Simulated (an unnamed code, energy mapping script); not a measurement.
# NiI2: exchange couplings from total energies, part 2 of 3

Wanted: the magnetic order of NiI2, its couplings and an estimate of its ordering temperature, by PBE+U (6 eV).

PBE with U = 6 eV on Ni d, ortho-atomic projectors; plane waves, U on orthogonalised atomic orbitals unless named otherwise, collinear spin, no spin–orbit coupling.

So far. Step 4 (Parallel start in cell A (6 atoms)): The run ends ferromagnetic.

The database entry behind the starting cell differs from later determinations by our own check (an axis about 0.9 % short against later determinations), so it need not match the best structure at ambient conditions.

## 5. Compensated +− start in cell A (6 atoms)

This order reverses 4 of the 6 neighbours at 3.89 Å, 4 of the 6 neighbours at 6.74 Å and 4 of the 6 neighbours at 6.92 Å, counted for an average magnetic atom.

input.yaml reads:

```yaml
crystal:
  lattice:
    - [-1.946, 3.370570872, 0.0]
    - [-5.838, -3.370570872, 0.0]
    - [1.946, 1.123523624, 6.544666667]
  atoms:
    - { symbol: Ni, position: [0.5, 0.5, 0.0], spin: 2.0 }
    - { symbol: Ni, position: [0.0, 0.0, 0.0], spin: -2.0 }
    - { symbol: I, position: [0.5, 0.75, 0.75] }
    - { symbol: I, position: [0.0, 0.25, 0.75] }
    - { symbol: I, position: [0.5, 0.25, 0.25] }
    - { symbol: I, position: [0.0, 0.75, 0.25] }
magnetization:
  spin_polarized: true
kpoints:
  mp_grid: { grid: [7, 4, 4] }
hamiltonian:
  xc: pbe
  hubbard:
    sites:
      - { species: Ni, l: d, u_eff: 6.0 }
      - { site: 0, l: d, u_eff: 6.0, starting_ns: [{ spin: up, occupation_matrix: ni1_major }, { spin: down, occupation_matrix: ni1_minor }] }
      - { site: 1, l: d, u_eff: 6.0, starting_ns: [{ spin: up, occupation_matrix: ni1_minor }, { spin: down, occupation_matrix: ni1_major }] }
    projectors: ortho-atomic
    occupation_matrices:
      ni1_major:
        matrix:
          - [0.997, 0.0, 0.0, 0.0, 0.0]
          - [0.0, 0.998, 0.0, 0.0, 0.0]
          - [0.0, 0.0, 0.998, 0.0, 0.0]
          - [0.0, 0.0, 0.0, 0.997, 0.0]
          - [0.0, 0.0, 0.0, 0.0, 0.997]
      ni1_minor:
        matrix:
          - [0.995, 0.0, 0.0, 0.0, 0.0]
          - [0.0, 0.493, 0.0, 0.0, 0.34]
          - [0.0, 0.0, 0.493, 0.34, 0.0]
          - [0.0, 0.0, 0.34, 0.764, 0.0]
          - [0.0, 0.34, 0.0, 0.0, 0.764]
scf:
  occupations: { method: fermi_dirac, width: 0.05 }
output:
  eigenvalues: true
  write_density: true
  write_potential: true
  elf: true
  volumetric_format: npy
```

Command:

```
> dft run input.yaml --threads 4 --pin off --max-ram 8192MiB --backend cpu --events-out ev --progress --plain --runs-dir out
```

Numbers of over 12 decimals in the logs are rounded to 6 here.

Output:

```text
[...]
Crystal: 6 atoms, lattice volume = 171.709 Å³
Basis set: ecut = 420 eV, 3375 PW (Γ)
Bands: 65, of which v1, the nominal top of the filled ones, is band 52 counted from 1 (51 counted from 0)
Symmetry: 4 space group operations
[...]
k-points: 40 of 112
[...]
Starting moments: Σ|m| = 4 μB on 2 of 6 sites
Starting magnetic order: antiferromagnet; a translation exchanges its spin sublattices: spin-degenerate at every k-point
[...]
the translation (0.5, 0.5, 0) carries every atom to within crystal.symmetry.tolerance of an atom of its element with the starting moment reversed, but both spin channels are solved: the dense FFT box has an odd point count along it
SCF iter   1: F=—  HF=-41738.862950 eV  |F-HF|=—  |Δ(HF+E_count)|=         —  Δρ=1.41e-1 (↑1.41e-1 ↓1.41e-1)  dr2=9.33e1  dr2_m=1.24e1  M=0.000 μB ∫|m|=0.684 μB  β_m=0.30  ethr=3.10e-3  ⟨swp⟩=6.9  Hψ=20542  notcnv=0  defer=133
[...]
SCF iter  16: F=-41728.550876 eV  HF=-41728.550876 eV  |F-HF|=8.59e-10  |Δ(HF+E_count)|=   1.30e-7  Δρ=3.38e-6 (↑3.38e-6 ↓3.04e-6)  dr2=1.94e-8  dr2_m=7.13e-9  M=-0.000 μB ∫|m|=3.709 μB  ethr=9.62e-11  ⟨swp⟩=12.4  Hψ=28332  notcnv=0
SCF 1 converged in 16 iterations: F = -41728.550876 eV  dr2 = 1.94e-8
[...]
SCF converged after 16 iterations
Magnetization: -0.0000 μB (52.0000 up, 52.0000 down)
Absolute magnetization: 3.7037 μB (∫|ρ↑−ρ↓|, with the PAW one-centre terms)
[...]
Per-site moments (μB) at R_I (Å): [(1.532456, 1.146591), (-1.532463, 1.146591), (-0.050924, 1.146591), (0.050926, 1.146591), (-0.050924, 1.146591), (0.050926, 1.146591)]
Free energy (F): -41728.550876 eV
[...]
Internal energy: -41728.550874 eV  (E = F + TS)
E sigma→0 (E₀):  -41728.550875 eV
Entropy (-TS):   -0.000002 eV (-0.000 meV/atom)
Fermi energy:    8.668691 eV
[...]
--- Specified on-site occupations, and those of the state reported ---
  electrons in the specified blocks: 16.9920 specified, 16.9846 found
[...]
--- Band table (eV; the first three rows and the last of 80) ---
  k-point 0 ↑: bands = [... 48 lower, 8.0148, 8.0162, 8.0230, 8.0316, 9.8097, 9.8733, 10.5724, 11.9809, ... 9 higher]
  k-point 1 ↑: bands = [... 48 lower, 7.7942, 7.8669, 7.9650, 8.0322, 9.7805, 9.7904, 11.0864, 12.7563, ... 9 higher]
  k-point 2 ↑: bands = [... 48 lower, 7.7532, 7.8129, 7.8147, 7.9318, 9.7601, 9.7620, 11.6744, 13.1649, ... 9 higher]
  k-point 39 ↓: bands = [... 48 lower, 6.7827, 6.8202, 7.8895, 7.9267, 9.8478, 9.8520, 10.6185, 10.7985, ... 9 higher]
Occupation matrices written to <dir>
```

It took 29 s on 4 threads of Arm Neoverse V1, shared host; peak memory 1 GiB; 1.9 min of CPU time.

Spin moment in the sphere by atom:

```
atom  spin moment in the sphere (μB)
 Ni1                            1.53
 Ni2                           -1.53
  I3                           -0.05
  I4                            0.05
  I5                           -0.05
  I6                            0.05
```

The run ends antiferromagnetic, 7.14 meV a magnetic atom above the parallel order of its cell.

Spin density in the bc plane at fractional x = 0.000, with atoms of Ni and I within 0.2 Å of it.

Values in e/Å³, 10 rows by 16 columns, each cell a mean:
```
-1.5 -0.4  0.0  0.0  0.0  0.0  0.0  0.0  0.0  0.0  0.0  0.0  0.0  0.0  0.0 -0.9
 0.0  0.0  0.0  0.0  0.0  0.0  0.0  0.0  0.0  0.0  0.0  0.0  0.0  0.0  0.0  0.0
 0.0  0.0  0.0  0.0  0.0  0.0  0.0  0.0  0.0  0.0  0.0  0.0  0.0  0.0  0.0  0.0
 0.0  0.0  0.0  0.0  0.0  0.0  0.0  0.0  0.0  0.0  0.0  0.0  0.0  0.0  0.0  0.0
 0.0  0.0  0.0  0.0  0.0  0.0  0.0  0.0  0.0  0.0  0.0  0.0  0.0  0.0  0.0  0.0
 0.0  0.0  0.0  0.0  0.0  0.0  0.0  0.0  0.0  0.0  0.0  0.0  0.0  0.0  0.0  0.0
 0.0  0.0  0.0  0.0  0.0  0.0  0.0  0.0  0.0  0.0  0.0  0.0  0.0  0.0  0.0  0.0
 0.0  0.0  0.0  0.0  0.0  0.0  0.0  0.0  0.0  0.0  0.0  0.0  0.0  0.0  0.0  0.0
 0.0  0.0  0.0  0.0  0.0  0.0  0.0  0.0  0.0  0.0  0.0  0.0  0.0  0.0  0.0 -0.1
-2.8 -0.4  0.0  0.0  0.0  0.0  0.0  0.0  0.0  0.0  0.0  0.0  0.0  0.0 -0.1 -1.6
```
Columns run along b (6.7 Å), rows up along c (6.9 Å). Atoms in or near the plane, at fractional coordinates: Ni at (0.00, 0.00), I at (0.25, 0.75), I at (0.75, 0.25).

ELF in the bc plane at fractional x = 0.000, with atoms of Ni and I within 0.2 Å of it. It is the smooth field of the valence electrons, not physical close to the nuclei.

Ten even steps from '_' (0.01) to '@' (0.76), each cell a mean:
```
**--..--++####**==::..__........::==**
--..--##%%####%%##==..______....::--==
..--%%%%##****##%%**..______......::::
--##@@##==--==##%%**..______..........
++@@%%++--==++%%%%++________..........
**@@%%++--==##%%%%--________________..
##@@%%%%##%%@@@@**..________________..
++@@@@@@@@@@@@**::____________________
..++%%@@@@##++::______________......__
__..--==--..____________..--**####++::
..____________________::**@@@@@@@@@@**
--__________________..**@@@@%%%%@@@@%%
==__________________==%%@@##++++##%%@@
--______..________..##%%##====--**%%%%
::..........______::%%%%**--====##@@##
..::......________--%%%%##++==##%%%%--
----::....________::##%%######%%%%--..
++++--::..________..==##%%%%%%##--..--
%%**--....::::::....::--==++==::..--**
```
Columns run along b (6.7 Å), rows up along c (6.9 Å). Atoms in or near the plane, at fractional coordinates: Ni at (0.00, 0.00), I at (0.25, 0.75), I at (0.75, 0.25).

## 6. Parallel start in cell B (9 atoms)

The parallel order again, as the reference for this cell.

input.yaml reads:

```yaml
crystal:
  lattice:
    - [-5.838, -3.370570872, 0.0]
    - [-5.838, 3.370570872, 0.0]
    - [-1.946, -1.123523624, -6.544666667]
  atoms:
    - { symbol: Ni, position: [0.666666667, 0.666666667, 0.0], spin: 2.0 }
    - { symbol: Ni, position: [0.333333333, 0.333333333, 0.0], spin: 2.0 }
    - { symbol: Ni, position: [0.0, 0.0, 0.0], spin: 2.0 }
    - { symbol: I, position: [0.916666667, 0.666666667, 0.25] }
    - { symbol: I, position: [0.583333333, 0.333333333, 0.25] }
    - { symbol: I, position: [0.25, 0.0, 0.25] }
    - { symbol: I, position: [0.416666667, 0.666666667, 0.75] }
    - { symbol: I, position: [0.083333333, 0.333333333, 0.75] }
    - { symbol: I, position: [0.75, 0.0, 0.75] }
magnetization:
  spin_polarized: true
kpoints:
  mp_grid: { grid: [5, 5, 4] }
hamiltonian:
  xc: pbe
  hubbard:
    sites:
      - { species: Ni, l: d, u_eff: 6.0 }
      - { site: 0, l: d, u_eff: 6.0, starting_ns: [{ spin: up, occupation_matrix: ni1_major }, { spin: down, occupation_matrix: ni1_minor }] }
      - { site: 1, l: d, u_eff: 6.0, starting_ns: [{ spin: up, occupation_matrix: ni1_major }, { spin: down, occupation_matrix: ni1_minor }] }
      - { site: 2, l: d, u_eff: 6.0, starting_ns: [{ spin: up, occupation_matrix: ni1_major }, { spin: down, occupation_matrix: ni1_minor }] }
    projectors: ortho-atomic
    occupation_matrices:
      ni1_major:
        matrix:
          - [0.997, 0.0, 0.0, 0.0, 0.0]
          - [0.0, 0.998, 0.0, 0.0, 0.0]
          - [0.0, 0.0, 0.998, 0.0, 0.0]
          - [0.0, 0.0, 0.0, 0.997, 0.0]
          - [0.0, 0.0, 0.0, 0.0, 0.997]
      ni1_minor:
        matrix:
          - [0.995, 0.0, 0.0, 0.0, 0.0]
          - [0.0, 0.493, 0.0, 0.0, 0.34]
          - [0.0, 0.0, 0.493, 0.34, 0.0]
          - [0.0, 0.0, 0.34, 0.764, 0.0]
          - [0.0, 0.34, 0.0, 0.0, 0.764]
scf:
  occupations: { method: fermi_dirac, width: 0.05 }
output:
  eigenvalues: true
```

Output:

```text
[...]
Crystal: 9 atoms, lattice volume = 257.564 Å³
Basis set: ecut = 420 eV, 5041 PW (Γ)
Bands: 98, of which v1, the nominal top of the filled ones, is band 78 counted from 1 (77 counted from 0)
Symmetry: 12 space group operations
[...]
k-points: 33 of 100
[...]
Starting moments: Σ|m| = 6 μB on 3 of 9 sites
[...]
k-point 0 ↑: bands = [... 74 lower, 7.1788, 7.1788, 7.7622, 7.9320, 7.9320, 8.0421, 8.0421, 11.7972, ... 16 higher]
  k-point 1 ↑: bands = [... 74 lower, 6.8730, 7.1416, 7.1416, 7.8017, 7.8018, 8.1678, 8.1678, 11.8161, ... 16 higher]
  k-point 2 ↑: bands = [... 74 lower, 6.9367, 7.0854, 7.0854, 7.7300, 7.7300, 8.2350, 8.2350, 11.8358, ... 16 higher]
  k-point 32 ↓: bands = [... 74 lower, 7.1882, 9.4008, 9.4712, 9.5340, 9.7230, 9.7375, 9.7851, 11.4002, ... 16 higher]
Occupation matrices written to <dir>
[key lines of the parts left out:]
SCF converged after 16 iterations
Magnetization: 6.0000 μB (81.0000 up, 75.0000 down)
Free energy (F): -62592.848693 eV
Fermi energy:    8.709051 eV
```

The job ended after 37 s (4 threads; peak memory 1.7 GiB).

The run ends ferromagnetic. For each magnetic atom its energy differs from the parallel run of the first cell by -0.32 meV, an error that one common reference would have brought in.

## 7. Order 4: uncompensated ++−, cell B of 9 atoms

This order reverses 4 of the 6 neighbours at 3.89 Å, 0 of the 6 neighbours at 6.74 Å and 2.67 of the 6 neighbours at 6.92 Å, counted for an average magnetic atom.

Changes to input.yaml since step 6:

```diff
@@ -8,3 +8,3 @@
     - { symbol: Ni, position: [0.333333333, 0.333333333, 0.0], spin: 2.0 }
-    - { symbol: Ni, position: [0.0, 0.0, 0.0], spin: 2.0 }
+    - { symbol: Ni, position: [0.0, 0.0, 0.0], spin: -2.0 }
     - { symbol: I, position: [0.916666667, 0.666666667, 0.25] }
@@ -26,3 +26,3 @@
       - { site: 1, l: d, u_eff: 6.0, starting_ns: [{ spin: up, occupation_matrix: ni1_major }, { spin: down, occupation_matrix: ni1_minor }] }
-      - { site: 2, l: d, u_eff: 6.0, starting_ns: [{ spin: up, occupation_matrix: ni1_major }, { spin: down, occupation_matrix: ni1_minor }] }
+      - { site: 2, l: d, u_eff: 6.0, starting_ns: [{ spin: up, occupation_matrix: ni1_minor }, { spin: down, occupation_matrix: ni1_major }] }
     projectors: ortho-atomic
```

Output:

```text
[...]
Crystal: 9 atoms, lattice volume = 257.564 Å³
Basis set: ecut = 420 eV, 5041 PW (Γ)
Bands: 98, of which v1, the nominal top of the filled ones, is band 78 counted from 1 (77 counted from 0)
Symmetry: 4 space group operations
[...]
k-points: 33 of 100
[...]
Starting moments: Σ|m| = 6 μB on 3 of 9 sites
[...]
k-point 0 ↑: bands = [... 74 lower, 7.7574, 7.8097, 7.8421, 7.9824, 7.9824, 9.5387, 9.6974, 11.8205, ... 16 higher]
  k-point 1 ↑: bands = [... 74 lower, 7.0892, 7.7922, 7.7959, 7.9594, 7.9616, 9.6202, 9.6621, 11.8402, ... 16 higher]
  k-point 2 ↑: bands = [... 74 lower, 7.1171, 7.7805, 7.7805, 7.9128, 7.9621, 9.6489, 9.6767, 11.8576, ... 16 higher]
  k-point 32 ↓: bands = [... 74 lower, 6.9908, 7.3482, 7.6863, 9.4945, 9.5137, 9.6619, 9.7440, 11.3054, ... 16 higher]
Occupation matrices written to <dir>
[key lines of the parts left out:]
SCF converged after 18 iterations
Magnetization: 2.0000 μB (79.0000 up, 77.0000 down)
Free energy (F): -62592.863321 eV
Fermi energy:    8.697779 eV
```

It took 43 s on 4 threads; peak memory 1.7 GiB.

The run ends ferrimagnetic, 4.88 meV a magnetic atom below the parallel order of its cell.

## 8. Order 5: parallel, cell C of 6 atoms

The parallel order again, as the reference for this cell.

input.yaml reads:

```yaml
crystal:
  lattice:
    - [1.946, -3.370570872, 0.0]
    - [3.892, 0.0, 0.0]
    - [1.946, -1.123523624, 13.089333334]
  atoms:
    - { symbol: Ni, position: [0.0, 0.0, 0.0], spin: 2.0 }
    - { symbol: Ni, position: [0.5, 0.5, 0.5], spin: 2.0 }
    - { symbol: I, position: [0.875, 0.875, 0.375] }
    - { symbol: I, position: [0.375, 0.375, 0.875] }
    - { symbol: I, position: [0.625, 0.625, 0.125] }
    - { symbol: I, position: [0.125, 0.125, 0.625] }
magnetization:
  spin_polarized: true
kpoints:
  mp_grid: { grid: [8, 8, 8] }
hamiltonian:
  xc: pbe
  hubbard:
    sites:
      - { species: Ni, l: d, u_eff: 6.0 }
      - { site: 0, l: d, u_eff: 6.0, starting_ns: [{ spin: up, occupation_matrix: ni1_major }, { spin: down, occupation_matrix: ni1_minor }] }
      - { site: 1, l: d, u_eff: 6.0, starting_ns: [{ spin: up, occupation_matrix: ni1_major }, { spin: down, occupation_matrix: ni1_minor }] }
    projectors: ortho-atomic
    occupation_matrices:
      ni1_major:
        matrix:
          - [0.997, 0.0, 0.0, 0.0, 0.0]
          - [0.0, 0.998, 0.0, 0.0, 0.0]
          - [0.0, 0.0, 0.998, 0.0, 0.0]
          - [0.0, 0.0, 0.0, 0.997, 0.0]
          - [0.0, 0.0, 0.0, 0.0, 0.997]
      ni1_minor:
        matrix:
          - [0.995, 0.0, 0.0, 0.0, 0.0]
          - [0.0, 0.493, 0.0, 0.0, 0.34]
          - [0.0, 0.0, 0.493, 0.34, 0.0]
          - [0.0, 0.0, 0.34, 0.764, 0.0]
          - [0.0, 0.34, 0.0, 0.0, 0.764]
scf:
  occupations: { method: fermi_dirac, width: 0.05 }
output:
  eigenvalues: true
```

Output:

```text
[...]
Crystal: 6 atoms, lattice volume = 171.709 Å³
Basis set: ecut = 420 eV, 3385 PW (Γ)
Bands: 65, of which v1, the nominal top of the filled ones, is band 52 counted from 1 (51 counted from 0)
Symmetry: 24 space group operations
[...]
k-points: 65 of 512
[...]
Starting moments: Σ|m| = 4 μB on 2 of 6 sites
[...]
k-point 0 ↑: bands = [... 48 lower, 7.9321, 7.9321, 8.0422, 8.0422, 8.2351, 8.2351, 11.8730, 12.9671, ... 9 higher]
  k-point 1 ↑: bands = [... 48 lower, 7.9138, 7.9138, 8.0601, 8.0601, 8.2307, 8.2307, 11.9390, 12.9756, ... 9 higher]
  k-point 2 ↑: bands = [... 48 lower, 7.8771, 7.8771, 8.0959, 8.0959, 8.2176, 8.2176, 12.1189, 13.0007, ... 9 higher]
  k-point 64 ↓: bands = [... 48 lower, 6.3823, 6.5401, 9.3646, 9.5117, 9.5897, 9.6124, 11.7264, 12.4259, ... 9 higher]
Occupation matrices written to <dir>
[key lines of the parts left out:]
SCF converged after 16 iterations
Magnetization: 4.0000 μB (54.0000 up, 50.0000 down)
Free energy (F): -41728.565307 eV
Fermi energy:    8.724562 eV
```

Wall time 34 s (4 threads); peak memory 1.4 GiB.

The run ends ferromagnetic. For each magnetic atom its energy differs from the parallel run of the first cell by -0.08 meV, an error that one common reference would have brought in.

## 9. Run 6 (compensated +−; cell C, 6 atoms)

This order reverses 0 of the 6 neighbours at 3.89 Å, 0 of the 6 neighbours at 6.74 Å and 6 of the 6 neighbours at 6.92 Å, counted for an average magnetic atom.

Changes to input.yaml since step 8:

```diff
@@ -7,3 +7,3 @@
     - { symbol: Ni, position: [0.0, 0.0, 0.0], spin: 2.0 }
-    - { symbol: Ni, position: [0.5, 0.5, 0.5], spin: 2.0 }
+    - { symbol: Ni, position: [0.5, 0.5, 0.5], spin: -2.0 }
     - { symbol: I, position: [0.875, 0.875, 0.375] }
@@ -22,3 +22,3 @@
       - { site: 0, l: d, u_eff: 6.0, starting_ns: [{ spin: up, occupation_matrix: ni1_major }, { spin: down, occupation_matrix: ni1_minor }] }
-      - { site: 1, l: d, u_eff: 6.0, starting_ns: [{ spin: up, occupation_matrix: ni1_major }, { spin: down, occupation_matrix: ni1_minor }] }
+      - { site: 1, l: d, u_eff: 6.0, starting_ns: [{ spin: up, occupation_matrix: ni1_minor }, { spin: down, occupation_matrix: ni1_major }] }
     projectors: ortho-atomic
```

Output:

```text
[...]
Crystal: 6 atoms, lattice volume = 171.709 Å³
Basis set: ecut = 420 eV, 3385 PW (Γ)
Bands: 65, of which v1, the nominal top of the filled ones, is band 52 counted from 1 (51 counted from 0)
Symmetry: 12 space group operations
[...]
k-points: 65 of 512
[...]
Starting moments: Σ|m| = 4 μB on 2 of 6 sites
[...]
k-point 0 ↑: bands = [... 48 lower, 8.0380, 8.0380, 8.1429, 8.1429, 9.8792, 9.8792, 11.9727, 13.0083, ... 9 higher]
  k-point 1 ↑: bands = [... 48 lower, 8.0225, 8.0225, 8.1531, 8.1531, 9.8792, 9.8792, 12.0383, 13.0164, ... 9 higher]
  k-point 2 ↑: bands = [... 48 lower, 7.9894, 7.9894, 8.1715, 8.1715, 9.8792, 9.8792, 12.2170, 13.0392, ... 9 higher]
  k-point 64 ↓: bands = [... 48 lower, 6.3357, 6.3609, 6.9245, 7.1606, 9.4392, 9.5997, 11.5798, 12.3026, ... 9 higher]
Occupation matrices written to <dir>
[key lines of the parts left out:]
SCF converged after 16 iterations
Magnetization: -0.0000 μB (52.0000 up, 52.0000 down)
Free energy (F): -41728.589971 eV
Fermi energy:    8.746411 eV
```

The job ended after 35 s (4 threads; peak memory 1.4 GiB).

The run ends antiferromagnetic, 12.33 meV a magnetic atom below the parallel order of its cell.

## 10. Run 7 (parallel; cell D, 6 atoms)

The parallel order again, as the reference for this cell.

This run holds the same structure in another cell (b 3.892 → 6.741 Å, c 13.281 → 6.920 Å, α 81.6 → 99.3°, β 81.6 → 106.3°, γ 60.0 → 90.0°).

input.yaml reads:

```yaml
crystal:
  lattice:
    - [-3.892, 0.0, 0.0]
    - [0.0, 6.741141744, 0.0]
    - [1.946, -1.123523624, -6.544666667]
  atoms:
    - { symbol: Ni, position: [0.0, 0.0, 0.0], spin: 2.0 }
    - { symbol: Ni, position: [0.5, 0.5, 0.0], spin: 2.0 }
    - { symbol: I, position: [0.625, 0.875, 0.25] }
    - { symbol: I, position: [0.125, 0.375, 0.25] }
    - { symbol: I, position: [0.875, 0.625, 0.75] }
    - { symbol: I, position: [0.375, 0.125, 0.75] }
magnetization:
  spin_polarized: true
kpoints:
  mp_grid: { grid: [7, 4, 7] }
hamiltonian:
  xc: pbe
  hubbard:
    sites:
      - { species: Ni, l: d, u_eff: 6.0 }
      - { site: 0, l: d, u_eff: 6.0, starting_ns: [{ spin: up, occupation_matrix: ni1_major }, { spin: down, occupation_matrix: ni1_minor }] }
      - { site: 1, l: d, u_eff: 6.0, starting_ns: [{ spin: up, occupation_matrix: ni1_major }, { spin: down, occupation_matrix: ni1_minor }] }
    projectors: ortho-atomic
    occupation_matrices:
      ni1_major:
        matrix:
          - [0.997, 0.0, 0.0, 0.0, 0.0]
          - [0.0, 0.998, 0.0, 0.0, 0.0]
          - [0.0, 0.0, 0.998, 0.0, 0.0]
          - [0.0, 0.0, 0.0, 0.997, 0.0]
          - [0.0, 0.0, 0.0, 0.0, 0.997]
      ni1_minor:
        matrix:
          - [0.995, 0.0, 0.0, 0.0, 0.0]
          - [0.0, 0.493, 0.0, 0.0, 0.34]
          - [0.0, 0.0, 0.493, 0.34, 0.0]
          - [0.0, 0.0, 0.34, 0.764, 0.0]
          - [0.0, 0.34, 0.0, 0.0, 0.764]
scf:
  occupations: { method: fermi_dirac, width: 0.05 }
output:
  eigenvalues: true
```

Output:

```text
[...]
Crystal: 6 atoms, lattice volume = 171.709 Å³
Basis set: ecut = 420 eV, 3379 PW (Γ)
Bands: 65, of which v1, the nominal top of the filled ones, is band 52 counted from 1 (51 counted from 0)
Symmetry: 8 space group operations
[...]
k-points: 60 of 196
[...]
Starting moments: Σ|m| = 4 μB on 2 of 6 sites
[...]
k-point 0 ↑: bands = [... 48 lower, 7.4710, 7.7623, 7.9320, 7.9321, 8.0421, 8.0422, 11.5304, 11.8731, ... 9 higher]
  k-point 1 ↑: bands = [... 48 lower, 7.4130, 7.5711, 7.8657, 7.8658, 8.1067, 8.1068, 11.2924, 12.1856, ... 9 higher]
  k-point 2 ↑: bands = [... 48 lower, 7.4189, 7.7651, 7.7837, 7.7838, 8.1849, 8.1850, 10.8327, 12.7949, ... 9 higher]
  k-point 59 ↓: bands = [... 48 lower, 6.8233, 6.8576, 9.5979, 9.7127, 9.7377, 9.8945, 11.2086, 11.6334, ... 9 higher]
Occupation matrices written to <dir>
[key lines of the parts left out:]
SCF converged after 16 iterations
Magnetization: 4.0000 μB (54.0000 up, 50.0000 down)
Free energy (F): -41728.565256 eV
Fermi energy:    8.716895 eV
```

Run time: 38 s. Hardware: 4 threads; peak memory 1.3 GiB; 2.5 min of CPU time.

The run ends ferromagnetic. For each magnetic atom its energy differs from the parallel run of the first cell by -0.05 meV, an error that one common reference would have brought in.

[end of part 2 of 3]

[Logs and program files are shortened in this print: banners, set-up blocks, solver, clock and traceback lines can be left out without a mark of their own.]

[Logs are printed without paths, hosts, clocks, repeated set-up lines and the standing remarks that a program may print on its own settings, such as how far it seeks lower states.]

[Hosts, paths, dates, database ids (printed as entryN), source tags and the programs' standing remarks are cut or masked in the printed files.]

[Where a cell is said to come from a database of computed structures, the database is the Materials Project.]
